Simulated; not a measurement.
Records of electronic-structure calculations.

## HfS2 (P-3m1): thermal expansion from first principles

Symmetry: P-3m1, No. 164, trigonal system. Conventional cell: a = 3.557 Å, b = 3.557 Å, c = 5.680 Å, α = 90.00°, β = 90.00°, γ = 120.00°. Hf has 6 S at 2.51 Å nearest. S has 3 Hf at 2.51 Å nearest. Farther neighbours and most contacts between anions are not listed.

| Property | Result |
| --- | --- |
| method | DFT LDA, scalar-relativistic, plane waves, PAW; PAW set soft_1 |
| program | unnamed code |
| settings of one run | cutoff 487.2 eV, 9×9×6 k-mesh, fixed occupations, search for lower states off, highest temperature 800 K, 3×3×2 q-mesh, PAW set soft 1 |
| cost | 5 runs, 3.9 min in all on 1 × NVIDIA GB200 with 18 threads of Arm Neoverse V2, shared host (the runs of this entry) |
| notes | The program’s warnings: phonon interpolation lacks quadrupole term and thermal expansion settings. |
| settings of these figures | LDA, 487.2 eV, k 9×9×6, q 3×3×2 |
| volume expansion coefficient at 298 K | 38.79 1e-6/K |
| C_P at 298 K | 22.77 J/mol-atom/K |
| entropy at 298 K | 30.06 J/mol-atom/K |
| isothermal bulk modulus at 298 K | 30.77 GPa |
| Grüneisen parameter at 298 K | 0.6685 |
| volume at 298 K | 21.01 Å³/atom |
| principal linear expansion coefficients at 298 K | 9.781, 9.781, 19.23 1e-6/K |

Near room temperature HfS2 expands by 38.8 × 10⁻⁶/K in volume by LDA, with C_P = 22.8 J/(mol K) per mole of atoms and B_T = 30.8 GPa. The expansion is anisotropic: the principal values at 298 K run from 9.78 to 19.2 × 10⁻⁶/K.

**Quasi-harmonic thermodynamics of CdS (Greenockite, P6_3mc)**

The structure is hexagonal, space group P6_3mc (No. 186). The conventional cell has a = 4.074 Å, b = 4.074 Å, c = 6.639 Å, α = 90.00°, β = 90.00°, γ = 120.00°. Cd has 4 S at 2.49 to 2.50 Å nearest. S has 4 Cd at 2.49 to 2.50 Å nearest. Farther neighbours and most contacts between anions are not listed.

- method: DFT LDA, scalar-relativistic, plane waves, PAW; PAW set soft_1
- program: unnamed code
- settings of one run: cutoff 487.2 eV, 9×9×4 k-mesh, fixed occupations, search for lower states off, highest temperature 800 K, 3×3×2 q-mesh, PAW set soft 1
- cost: 4 runs, 2 min in all on 1 × NVIDIA GB200 with 18 threads of Arm Neoverse V2, shared host (the runs of this entry)
- notes: The database entry behind the starting cell differs from later determinations by our own check (about 0.35 % long). The program’s warnings: phonon interpolation lacks quadrupole term and thermal expansion settings.
- settings of these figures: LDA, 487.2 eV, k 9×9×4, q 3×3×2
- volume expansion coefficient at 298 K: 10.42 1e-6/K
- C_P at 298 K: 23.06 J/mol-atom/K
- entropy at 298 K: 35.79 J/mol-atom/K
- isothermal bulk modulus at 298 K: 63.04 GPa
- Grüneisen parameter at 298 K: 0.4118
- volume at 298 K: 23.97 Å³/atom
- principal linear expansion coefficients at 298 K: 2.62, 3.902, 3.902 1e-6/K

Near room temperature CdS (Greenockite) expands by 10.4 × 10⁻⁶/K in volume by LDA, with C_P = 23.1 J/(mol K) per mole of atoms and B_T = 63.0 GPa. At low temperature the volume shrinks on warming, because modes with negative Grüneisen parameters outweigh the rest; the coefficient turns positive near 120 K.

## ZrS2 (P-3m1): thermal expansion from first principles

It takes space group P-3m1 (No. 164, trigonal). Conventional cell: a = 3.628 Å, b = 3.628 Å, c = 5.885 Å, α = 90.00°, β = 90.00°, γ = 120.00°. Nearest to Zr lie 6 S at 2.55 Å. Nearest to S lie 3 Zr at 2.55 Å. Farther neighbours and most contacts between anions are not listed.

- method: DFT PBEsol, scalar-relativistic, plane waves, PAW; PAW set soft_1
- program: unnamed code
- settings of one run: cutoff 487.2 eV, 9×9×6 k-mesh, fixed occupations, search for lower states off, highest temperature 800 K, 3×3×2 q-mesh, PAW set soft 1
- cost: 4 runs, 2.2 min in all on 1 × NVIDIA GB200 with 18 threads of Arm Neoverse V2, shared host (the runs of this entry)
- notes: The program’s warnings: phonon interpolation lacks quadrupole term and thermal expansion settings.
- settings of these figures: PBEsol, 487.2 eV, k 9×9×6, q 3×3×2
- C_P at 298 K: 22.85 J/mol-atom/K
- entropy at 298 K: 29.19 J/mol-atom/K
- isothermal bulk modulus at 298 K: 14.76 GPa
- volume at 298 K: 22.77 Å³/atom

No expansion can be quoted for ZrS2: by the log the coefficient moves by up to 131 × 10⁻⁶/K with the way the phonon sums are taken, more than any value in its table, so a denser q-mesh is needed. The expansion is anisotropic: the principal values at 298 K run from 11.6 to 31.9 × 10⁻⁶/K.

[Hosts, paths, dates, database ids (printed as entryN), source tags and the programs' standing remarks are cut or masked in the printed files.]

[A step with changed settings may run another functional than the one named; its input shows which.]
